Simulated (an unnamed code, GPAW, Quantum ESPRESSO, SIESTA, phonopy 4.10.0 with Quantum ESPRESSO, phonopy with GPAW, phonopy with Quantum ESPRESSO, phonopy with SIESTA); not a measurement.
# SnO (Romarchite): modes at Γ in several programs

Aim: the zone-centre modes of SnO (Romarchite) from the forces on displaced atoms, in more than one program.

Method: DFT LDA, plane waves, GBRV ultrasoft pseudopotentials (first level), in Quantum ESPRESSO 7.5.

### 1. Set-up

The structure is tetragonal, space group P4/nmm (No. 129). The conventional cell has a = 3.799 Å, b = 3.799 Å, c = 4.841 Å, α = 90.00°, β = 90.00°, γ = 90.00°. Nearest to Sn lie 4 O at 2.22 Å. Nearest to O lie 4 Sn at 2.22 Å. Farther neighbours and most contacts between anions are not listed.

### 2. A first look

A cheap run with smearing and empty bands tells whether the crystal has a gap, which sets the smearing width and the k meshes later on.

This step: DFT LDA, scalar-relativistic, plane waves, PAW; PAW set soft_1 (unnamed code).

input.yaml reads:

```yaml
crystal:
  lattice:
    - [3.7986, 0.0, 0.0]
    - [0.0, 3.7986, 0.0]
    - [0.0, 0.0, 4.8408]
  atoms:
    - { symbol: Sn, position: [0.5, 0.0, 0.2369] }
    - { symbol: Sn, position: [0.0, 0.5, 0.7631] }
    - { symbol: O, position: [0.0, 0.0, 0.0] }
    - { symbol: O, position: [0.5, 0.5, 0.0] }
kpoints:
  mp_grid: { grid: [6, 6, 4] }
hamiltonian:
  xc: lda
  pseudopotentials: { kind: paw, paw: { folder: soft_1 }, xc_functional: pbe }
scf:
  occupations: { method: gaussian, width: 0.1 }
output:
  forces: true
  stress: true
  eigenvalues: true
```

Launch:

```sh
dft run input.yaml --threads 4 --pin off --max-ram 9216MiB --backend cpu --events-out ev --progress --plain --runs-dir out
```

Numbers of over 12 decimals in the logs are rounded to 6 here.

The log of the run:

```text
Engine: dft, aarch64-unknown-linux-gnu
Pseudopotentials: kind: paw
Pseudopotential: Sn, paw, valence charge 14, recommended cutoff 420 eV (normal), soft_1/Sn.paw
Pseudopotential: O, paw, valence charge 6, recommended cutoff 420 eV (normal), soft_1/O.paw
Functional definition: SPW92
  exchange = slater_x
  correlation = pw_c
Crystal: 4 atoms, lattice volume = 69.850 Å³
Basis set: ecut = 420 eV, 1361 PW (Γ)
Bands: 24, of which v1, the nominal top of the filled ones, is band 20 counted from 1 (19 counted from 0)
Symmetry: 16 space group operations
Space group: P4/nmm (ITA 129), of the structure as read, at distance tolerance 4.1e-5 Å
k-points: 30 of 144
Non-local potential: Sn, projectors of the file, l = 0: 2, l = 1: 2, l = 2: 2, l = 3: 1
Non-local potential: O, projectors of the file, l = 0: 2, l = 1: 2, l = 2: 1
PAW form: soft (Blöchl's): semilocal exchange-correlation on the pseudo side does not see the compensation charge
[...]
E_smearing   = -0.000996  (= −TS)
  E_closure    = 0.000000  (closes the sum)
  Σ components = -12869.942594   (vs F -12869.942594, Δ=0.00e0)
--- Forces (eV/Å), atoms counted from 1 ---
  atom   1  Sn     0.00000000     0.00000000    -0.12669028
  atom   2  Sn     0.00000000     0.00000000     0.12669028
  atom   3  O      0.00000000     0.00000000     0.00000000
  atom   4  O      0.00000000     0.00000000    -0.00000000
  max |Σ_I F_I| component: 2.78e-17 eV/Å
--- Stress (GPa, compression-positive) ---
       -2.543405       0.000000       0.000000
        0.000000      -2.543405       0.000000
        0.000000       0.000000      -2.194734
  P = ⅓ Tr σ = -2.4272 GPa (-24.272 kbar)
--- Band table (eV; the first three rows and the last of 30) ---
  k-point 0: bands = [... 16 lower, 6.1882, 6.4808, 6.4808, 9.6319, 11.7544, 13.8851, 14.3830, 14.3830]
  k-point 1: bands = [... 16 lower, 6.1541, 6.4729, 6.4729, 9.0351, 11.2466, 13.1934, 13.1934, 13.8657]
  k-point 2: bands = [... 16 lower, 6.4630, 6.4630, 6.5122, 7.4692, 11.2199, 12.6068, 12.6068, 13.3332]
  k-point 29: bands = [... 16 lower, 6.9643, 6.9643, 7.1597, 7.1597, 12.0527, 12.0527, 13.6569, 13.6569]
[key lines of the parts left out:]
SCF converged after 8 iterations
Free energy (F): -12869.942594 eV
Fermi energy:    9.701549 eV
```

Elapsed: 4 s, on 4 threads of Arm Neoverse V2, shared host; peak memory 0.26 GiB.

Numbers from this step:

| Quantity | Value |
| --- | --- |
| pressure | -2.427 GPa |
| volume per atom | 17.46 Å³ |
| gap on the k-mesh | 0.1433 eV |

A gap of 0.14 eV on this mesh is too small to trust, so smearing is kept; the start stands at -2.4 GPa.

### 3. The level's own cell, Quantum ESPRESSO LDA

A level has its own equilibrium cell, which is sought here; levels that aren't relaxed below take the first one's cell. Plane waves with GBRV ultrasoft potentials: the basis doesn't move with the atoms and converges with the cutoff.

This step: DFT LDA, plane waves, GBRV ultrasoft pseudopotentials (Quantum ESPRESSO 7.5).

relax.py reads:

```python
import os
import numpy as np
from ase.io import read, write
from ase.calculators.espresso import Espresso, EspressoProfile
from ase.constraints import FixSymmetry
from ase.optimize import BFGS
from ase.filters import FrechetCellFilter

def calculator(label):
    return Espresso(profile=EspressoProfile(command='mpirun -n 4 pw.x -nk 4', pseudo_dir=os.path.abspath('pseudo')), directory=label,
                    pseudopotentials={'Sn': 'Sn.upf', 'O': 'O.upf'}, kpts=(8, 8, 6),
                    input_data=dict(ecutwfc=61.0, ecutrho=366.0, occupations='smearing', smearing='fd', degauss=0.00735, conv_thr=1e-10,
                                    mixing_beta=0.7, electron_maxstep=200, tprnfor=True, tstress=True))

atoms = read('POSCAR')
atoms.set_constraint(FixSymmetry(atoms, symprec=1e-3))
atoms.calc = calculator('relax')
opt = BFGS(FrechetCellFilter(atoms), trajectory='relax.traj')
if not opt.run(fmax=0.002, steps=80):
    raise RuntimeError('relaxation not converged')
print('cell', atoms.cell.cellpar().round(4), 'volume per atom', round(atoms.get_volume() / len(atoms), 4))
```

POSCAR reads:

```
Sn O 
 1.0000000000000000
     3.7986000000000000    0.0000000000000000    0.0000000000000000
     0.0000000000000000    3.7986000000000000    0.0000000000000000
     0.0000000000000000    0.0000000000000000    4.8407999999999998
 Sn  O  
   2   2
Direct
  0.5000000000000000  0.0000000000000000  0.2369000000000000
  0.0000000000000000  0.5000000000000000  0.7631000000000000
  0.0000000000000000  0.0000000000000000  0.0000000000000000
  0.5000000000000000  0.5000000000000000  0.0000000000000000
```

Launch:

```sh
python relax.py
```

The log of the run:

```text
[banners, grids, parts of the stress and lines that vanish by symmetry left out]
[clock times left out]
Step          Energy          fmax
BFGS:    0    -5203.864131        0.247906
BFGS:    1    -5203.866264        0.215276
BFGS:    2    -5203.873428        0.244577
BFGS:    3    -5203.875144        0.244640
[...]
BFGS:   11    -5203.887681        0.024715
BFGS:   12    -5203.887715        0.001582
cell [ 3.7665  3.7665  4.6369 90.     90.     90.    ] volume per atom 16.4452
```

Step by step:

| step | energy less that of the first step (eV) | largest force (eV/Å) | volume (Å³) |
| --- | --- | --- | --- |
| 1 | 0.0000 | 0.0346 | 69.85 |
| 2 | -0.0021 | 0.0100 | 69.67 |
| 3 | -0.0093 | 0.2461 | 68.47 |
| 4 | -0.0110 | 0.2465 | 68.15 |
| 5 | -0.0156 | 0.1035 | 67.05 |
| 6 | -0.0163 | 0.0216 | 66.97 |
| 7 | -0.0169 | 0.0409 | 66.98 |
| 8 | -0.0178 | 0.0886 | 66.96 |
| 9 | -0.0196 | 0.1592 | 66.75 |
| 10 | -0.0216 | 0.1716 | 66.37 |
| 11 | -0.0231 | 0.1028 | 65.93 |
| 12 | -0.0235 | 0.0258 | 65.79 |
| 13 | -0.0236 | 0.0017 | 65.78 |

| conventional cell, symmetrised | before | after | change |
| --- | --- | --- | --- |
| a (Å) | 3.799 | 3.766 | -0.8 % |
| b (Å) | 3.799 | 3.766 | -0.8 % |
| c (Å) | 4.841 | 4.637 | -4.2 % |
| volume (Å³/atom) | 17.46 | 16.45 | -5.8 % |

The atoms that moved most (Å, as changes of fractional coordinates times the final cell):

| atom | dx | dy | dz | length |
| --- | --- | --- | --- | --- |
| Sn2 | 0.000 | 0.000 | -0.049 | 0.049 |
| Sn1 | 0.000 | 0.000 | 0.049 | 0.049 |

The relaxed structure:

```cif
data_structure
_symmetry_space_group_name_H-M 'P 1'
_symmetry_Int_Tables_number 1
_cell_length_a 3.7665
_cell_length_b 3.7665
_cell_length_c 4.6369
_cell_angle_alpha 90.000
_cell_angle_beta 90.000
_cell_angle_gamma 90.000
_cell_volume 65.78
loop_
_atom_site_label
_atom_site_type_symbol
_atom_site_fract_x
_atom_site_fract_y
_atom_site_fract_z
_atom_site_occupancy
Sn1 Sn 0.50000 0.00000 0.24751 1
Sn2 Sn 0.00000 0.50000 0.75249 1
O3 O 0.00000 0.00000 0.00000 1
O4 O 0.50000 0.50000 0.00000 1
```

Worked out from the results:

* volume per atom: 16.45 Å³

The cutoff is raised for this step, since the stress converges more slowly than the forces and a low one would shrink the cell.

### 4. Displaced cells, Quantum ESPRESSO LDA (own cell)

At the zone centre all cells move alike, so single atoms of the unit cell are moved, by 0.02 Å along the few directions that symmetry leaves unlike.

forces.py reads:

```python
import os
import numpy as np
from ase.io import read, write
from ase.calculators.espresso import Espresso, EspressoProfile
from glob import glob

def calculator(label):
    return Espresso(profile=EspressoProfile(command='mpirun -n 4 pw.x -nk 4', pseudo_dir=os.path.abspath('pseudo')), directory=label,
                    pseudopotentials={'Sn': 'Sn.upf', 'O': 'O.upf'}, kpts=(8, 8, 6),
                    input_data=dict(ecutwfc=45.0, ecutrho=270.0, occupations='smearing', smearing='fd', degauss=0.00735, conv_thr=1e-10,
                                    mixing_beta=0.7, electron_maxstep=200, tprnfor=True, tstress=False))

forces = []
for name in sorted(glob('POSCAR-*')):
    atoms = read(name, format='vasp')
    atoms.calc = calculator(name.replace('POSCAR', 'disp'))
    forces.append(atoms.get_forces())
    print(name, 'energy', round(atoms.get_potential_energy(), 6), 'eV  largest force', round(float(abs(forces[-1]).max()), 5), 'eV/A', flush=True)
np.save('forces.npy', np.array(forces))
```

POSCAR reads:

```
Sn O 
 1.0000000000000000
     3.7664805999999995    0.0000000000000000    0.0000000000000000
     0.0000000000000000    3.7664805999999995    0.0000000000000000
     0.0000000000000000    0.0000000000000000    4.6368892999999991
 Sn  O  
   2   2
Direct
  0.5000000000000000  0.0000000000000000  0.2475074000000000
  0.0000000000000000  0.5000000000000000  0.7524925999999998
  0.0000000000000000  0.0000000000000000  0.0000000000000000
  0.5000000000000000  0.5000000000000000  0.0000000000000000
```

displace.py reads:

```python
import phonopy
from phonopy.interface.calculator import read_crystal_structure, write_supercells_with_displacements

cell, info = read_crystal_structure('POSCAR', interface_mode='vasp')
ph = phonopy.Phonopy(cell, supercell_matrix=[1, 1, 1], primitive_matrix='P')
ph.generate_displacements(distance=0.02)
write_supercells_with_displacements('vasp', ph.supercell, ph.supercells_with_displacements)
ph.save('phonopy_disp.yaml')
print(len(ph.supercells_with_displacements), 'displaced supercells of', len(ph.supercell), 'atoms')
```

Launch:

```sh
python displace.py
python forces.py
```

The log of the run:

```text
POSCAR-001 energy -5203.627679 eV  largest force 0.20524 eV/A
POSCAR-002 energy -5203.627584 eV  largest force 0.2118 eV/A
POSCAR-003 energy -5203.62806 eV  largest force 0.11648 eV/A
POSCAR-004 energy -5203.628125 eV  largest force 0.11271 eV/A
```

The largest force components lie between 0.11 and 0.21 eV/Å. The forces are taken at 45 Ry, well under the cutoff of the relaxation, so they carry a larger basis error.

### 5. Force constants by phonopy, Quantum ESPRESSO LDA (own cell)

Forces over shifts give the constants, symmetry fills in the rest, and the drift of the forces is removed so that the acoustic modes vanish at Γ.

phonons.py reads:

```python
import numpy as np
import phonopy

ph = phonopy.load('phonopy_disp.yaml', produce_fc=False, is_nac=False)
f = np.load('forces.npy')
ph.forces = f - f.mean(axis=1, keepdims=True)
ph.produce_force_constants()
ph.symmetrize_force_constants()
ph.run_qpoints([[0, 0, 0]])
print('THz', np.round(ph.qpoints.frequencies[0], 3))
ph.set_irreps([0, 0, 0], degeneracy_tolerance=0.05)
ph.show_irreps()
```

Launch:

```sh
python phonons.py
```

The log of the run:

```text
THz [-0.     0.     0.     3.567  3.567  6.377  8.42   8.42  10.81  11.103
 14.256 14.256]

-------------------------------
  Irreducible representations
-------------------------------
q-point: [0. 0. 0.]
Point group: 4/mmm
Point group at q-point: 4/mmm

Original rotation matrices:

     1         2         3         4         5         6
 --------  --------  --------  --------  --------  --------
  1  0  0   0 -1  0  -1  0  0   0  1  0   1  0  0   0 -1  0
  0  1  0   1  0  0   0 -1  0  -1  0  0   0 -1  0  -1  0  0
  0  0  1   0  0  1   0  0  1   0  0  1   0  0 -1   0  0 -1

     7         8         9        10        11        12
 --------  --------  --------  --------  --------  --------
 -1  0  0   0  1  0  -1  0  0   0  1  0   1  0  0   0 -1  0
  0  1  0   1  0  0   0 -1  0  -1  0  0   0  1  0   1  0  0
  0  0 -1   0  0 -1   0  0 -1   0  0 -1   0  0 -1   0  0 -1

    13        14        15        16
 --------  --------  --------  --------
 -1  0  0   0  1  0   1  0  0   0 -1  0
  0  1  0   1  0  0   0 -1  0  -1  0  0
  0  0  1   0  0  1   0  0  1   0  0  1

Transformation matrix:

 1.000  0.000  0.000
 0.000  1.000  0.000
 0.000  0.000  1.000

Rotation matrices after transformation matrix:

     E        C4        C2        C4        C2'      C2''
 --------  --------  --------  --------  --------  --------
  1  0  0   0 -1  0  -1  0  0   0  1  0   1  0  0   0 -1  0
  0  1  0   1  0  0   0 -1  0  -1  0  0   0 -1  0  -1  0  0
  0  0  1   0  0  1   0  0  1   0  0  1   0  0 -1   0  0 -1

    C2'      C2''        i        S4        sgh       S4
 --------  --------  --------  --------  --------  --------
 -1  0  0   0  1  0  -1  0  0   0  1  0   1  0  0   0 -1  0
  0  1  0   1  0  0   0 -1  0  -1  0  0   0  1  0   1  0  0
  0  0 -1   0  0 -1   0  0 -1   0  0 -1   0  0 -1   0  0 -1

    sgv       sgd       sgv       sgd
 --------  --------  --------  --------
 -1  0  0   0  1  0   1  0  0   0 -1  0
  0  1  0   1  0  0   0 -1  0  -1  0  0
  0  0  1   0  0  1   0  0  1   0  0  1

Character table:

  1 (  -0.000): Not found. Try adjusting tolerance value in IRREPS.
    ( 3,   0.0) ( 1,   0.0) ( 1, 180.0) ( 1,   0.0) ( 1, 180.0) ( 1, 180.0)
    ( 1, 180.0) ( 1, 180.0) ( 3, 180.0) ( 1, 180.0) ( 1,   0.0) ( 1, 180.0)
    ( 1,   0.0) ( 1,   0.0) ( 1,   0.0) ( 1,   0.0)

  4 (   3.567): Eg
    ( 2,   0.0) ( 0,   0.0) ( 2, 180.0) ( 0,   0.0) ( 0,   0.0) ( 0,   0.0)
    ( 0,   0.0) ( 0,   0.0) ( 2,   0.0) ( 0,   0.0) ( 2, 180.0) ( 0,   0.0)
    ( 0,   0.0) ( 0,   0.0) ( 0,   0.0) ( 0,   0.0)

  6 (   6.377): A1g
    ( 1,   0.0) ( 1,   0.0) ( 1,   0.0) ( 1,   0.0) ( 1,   0.0) ( 1,   0.0)
    ( 1,   0.0) ( 1,   0.0) ( 1,   0.0) ( 1,   0.0) ( 1,   0.0) ( 1,   0.0)
    ( 1,   0.0) ( 1,   0.0) ( 1,   0.0) ( 1,   0.0)

  7 (   8.420): Eu
    ( 2,   0.0) ( 0,   0.0) ( 2, 180.0) ( 0,   0.0) ( 0,   0.0) ( 0,   0.0)
    ( 0,   0.0) ( 0,   0.0) ( 2, 180.0) ( 0,   0.0) ( 2,   0.0) ( 0,   0.0)
    ( 0,   0.0) ( 0,   0.0) ( 0,   0.0) ( 0,   0.0)

  9 (  10.810): B1g
    ( 1,   0.0) ( 1, 180.0) ( 1,   0.0) ( 1, 180.0) ( 1,   0.0) ( 1, 180.0)
    ( 1,   0.0) ( 1, 180.0) ( 1,   0.0) ( 1, 180.0) ( 1,   0.0) ( 1, 180.0)
    ( 1,   0.0) ( 1, 180.0) ( 1,   0.0) ( 1, 180.0)

 10 (  11.103): A2u
    ( 1,   0.0) ( 1,   0.0) ( 1,   0.0) ( 1,   0.0) ( 1, 180.0) ( 1, 180.0)
    ( 1, 180.0) ( 1, 180.0) ( 1, 180.0) ( 1, 180.0) ( 1, 180.0) ( 1, 180.0)
    ( 1,   0.0) ( 1,   0.0) ( 1,   0.0) ( 1,   0.0)

 11 (  14.256): Eg
    ( 2,   0.0) ( 0,   0.0) ( 2, 180.0) ( 0,   0.0) ( 0,   0.0) ( 0,   0.0)
    ( 0,   0.0) ( 0,   0.0) ( 2,   0.0) ( 0,   0.0) ( 2, 180.0) ( 0,   0.0)
    ( 0,   0.0) ( 0,   0.0) ( 0,   0.0) ( 0,   0.0)
```

Numbers from this step:

* highest optical zone-centre mode (no LO-TO term): 475.5 cm⁻¹
* lowest optical zone-centre mode: 119.0 cm⁻¹

No LO-TO term; unit eigenvectors of the mass-weighted matrix. Modes at Γ, with each element's share of the kinetic energy:

| mode | frequency (cm⁻¹) | Sn % | O % |
| --- | --- | --- | --- |
| 1 | 0.0 | 88 | 12 |
| 2 | 0.0 | 88 | 12 |
| 3 | 0.0 | 88 | 12 |
| 4 | 119.0 | 100 | 0 |
| 5 | 119.0 | 100 | 0 |
| 6 | 212.7 | 100 | 0 |
| 7 | 280.9 | 12 | 88 |
| 8 | 280.9 | 12 | 88 |
| 9 | 360.6 | 0 | 100 |
| 10 | 370.4 | 12 | 88 |
| 11 | 475.5 | 0 | 100 |
| 12 | 475.5 | 0 | 100 |

Displacements in mode 4 (119.0 cm⁻¹), the largest set to 1:
```
Sn1  0.00  1.00  0.00
Sn2  0.00 -1.00  0.00
O3   0.00 -0.17  0.00
O4   0.00  0.17  0.00
```

Displacements in mode 9 (360.6 cm⁻¹), the largest set to 1:
```
Sn1  0.00  0.00  0.00
Sn2  0.00  0.00  0.00
O3   0.00  0.00 -1.00
O4   0.00  0.00  1.00
```

The lowest optical mode at Γ lies at 119 cm⁻¹.

### 6. Atoms to rest in the given cell, GPAW LDA

The cell is kept, and the atoms are brought to rest at this level, so that the force constants belong to its own geometry. Plane waves don't move with the atoms and converge with the cutoff; the PAW setups add fixed atomic parts.

This step: DFT LDA, scalar-relativistic, plane waves, GPAW PAW setups (GPAW 26.7.0).

relax.py reads:

```python
import os
import numpy as np
from ase.io import read, write
from gpaw import GPAW, PW, FermiDirac
from ase.constraints import FixSymmetry
from ase.optimize import BFGS

def calculator(label):
    return GPAW(mode=PW(650), xc='LDA', kpts={'size': (8, 8, 6), 'gamma': True}, occupations=FermiDirac(0.1),
                convergence={'forces': 1e-4, 'density': 1e-7}, maxiter=200, txt=label + '.txt')

atoms = read('POSCAR')
atoms.set_constraint(FixSymmetry(atoms, symprec=1e-3))
atoms.calc = calculator('relax')
opt = BFGS(atoms, trajectory='relax.traj')
if not opt.run(fmax=0.002, steps=80):
    raise RuntimeError('relaxation not converged')
print('cell', atoms.cell.cellpar().round(4), 'volume per atom', round(atoms.get_volume() / len(atoms), 4))
```

POSCAR is that of step 4.

Launch:

```sh
mpirun -n 4 gpaw python relax.py
```

The log of the run:

```text
[clock times left out]
Step          Energy          fmax
BFGS:    0      -26.683143        0.133844
BFGS:    1      -26.683584        0.096522
BFGS:    2      -26.684060        0.000398
cell [ 3.7665  3.7665  4.6369 90.     90.     90.    ] volume per atom 16.4452
cell [ 3.7665  3.7665  4.6369 90.     90.     90.    ] volume per atom 16.4452
cell [ 3.7665  3.7665  4.6369 90.     90.     90.    ] volume per atom 16.4452
cell [ 3.7665  3.7665  4.6369 90.     90.     90.    ] volume per atom 16.4452
```

The steps of the relaxation:

| step | energy less that of the first step (eV) | largest force (eV/Å) |
| --- | --- | --- |
| 1 | 0.0000 | 0.1338 |
| 2 | -0.0004 | 0.0965 |
| 3 | -0.0009 | 0.0004 |

The relaxed structure:

```xyz
4
Lattice="3.7665 0.0000 0.0000 0.0000 3.7665 0.0000 0.0000 0.0000 4.6369" Properties=species:S:1:pos:R:3 pbc="T T T"
Sn    1.8832    0.0000    1.1408
Sn    0.0000    1.8832    3.4961
O     0.0000    0.0000    0.0000
O     1.8832    1.8832    0.0000
```

The free energy falls by 0.2 meV an atom, and the optimiser's largest gradient ends at 4.0e-4 eV/Å.

### 7. Forces on displaced atoms, GPAW LDA

forces.py reads:

```python
import os
import numpy as np
from ase.io import read, write
from gpaw import GPAW, PW, FermiDirac
from glob import glob
from ase.parallel import parprint, world

def calculator(label):
    return GPAW(mode=PW(650), xc='LDA', kpts={'size': (8, 8, 6), 'gamma': True}, occupations=FermiDirac(0.1),
                convergence={'forces': 1e-4, 'density': 1e-7}, maxiter=200, txt=label + '.txt')

forces = []
for name in sorted(glob('POSCAR-*')):
    atoms = read(name, format='vasp')
    atoms.calc = calculator(name.replace('POSCAR', 'disp'))
    forces.append(atoms.get_forces())
    parprint(name, 'energy', round(atoms.get_potential_energy(), 6), 'eV  largest force', round(float(abs(forces[-1]).max()), 5), 'eV/A', flush=True)
if world.rank == 0:
    np.save('forces.npy', np.array(forces))
```

POSCAR, as its differences from that of step 6:

```diff
@@ -8,4 +8,4 @@
 Direct
-  0.5000000000000000  0.0000000000000000  0.2475074000000000
-  0.0000000000000000  0.5000000000000000  0.7524925999999998
+  0.5000000000000000  0.0000000000000000  0.2460286000000000
+  0.0000000000000000  0.5000000000000000  0.7539714000000000
   0.0000000000000000  0.0000000000000000  0.0000000000000000
```

displace.py is that of step 4.

Launch:

```sh
python displace.py
mpirun -n 4 gpaw python forces.py
```

The log of the run:

```text
POSCAR-001 energy -26.678717 eV  largest force 0.20244 eV/A
POSCAR-002 energy -26.679126 eV  largest force 0.2105 eV/A
POSCAR-003 energy -26.679371 eV  largest force 0.11399 eV/A
POSCAR-004 energy -26.679427 eV  largest force 0.1104 eV/A
```

Numbers from this step:

| Quantity | Value |
| --- | --- |
| net force left over, by displaced cell | 0, 0, 3.10e-4, 3.10e-4 eV/Å |

The largest force components lie between 0.11 and 0.21 eV/Å.

[end of part 1 of 2]

[Host names and launcher messages were left out of these logs when they were recorded.]

[Logs are printed without paths, hosts, clocks, repeated set-up lines and the standing remarks that a program may print on its own settings, such as how far it seeks lower states.]

[Hosts, paths, dates, database ids (printed as entryN), source tags and the programs' standing remarks are cut or masked in the printed files.]
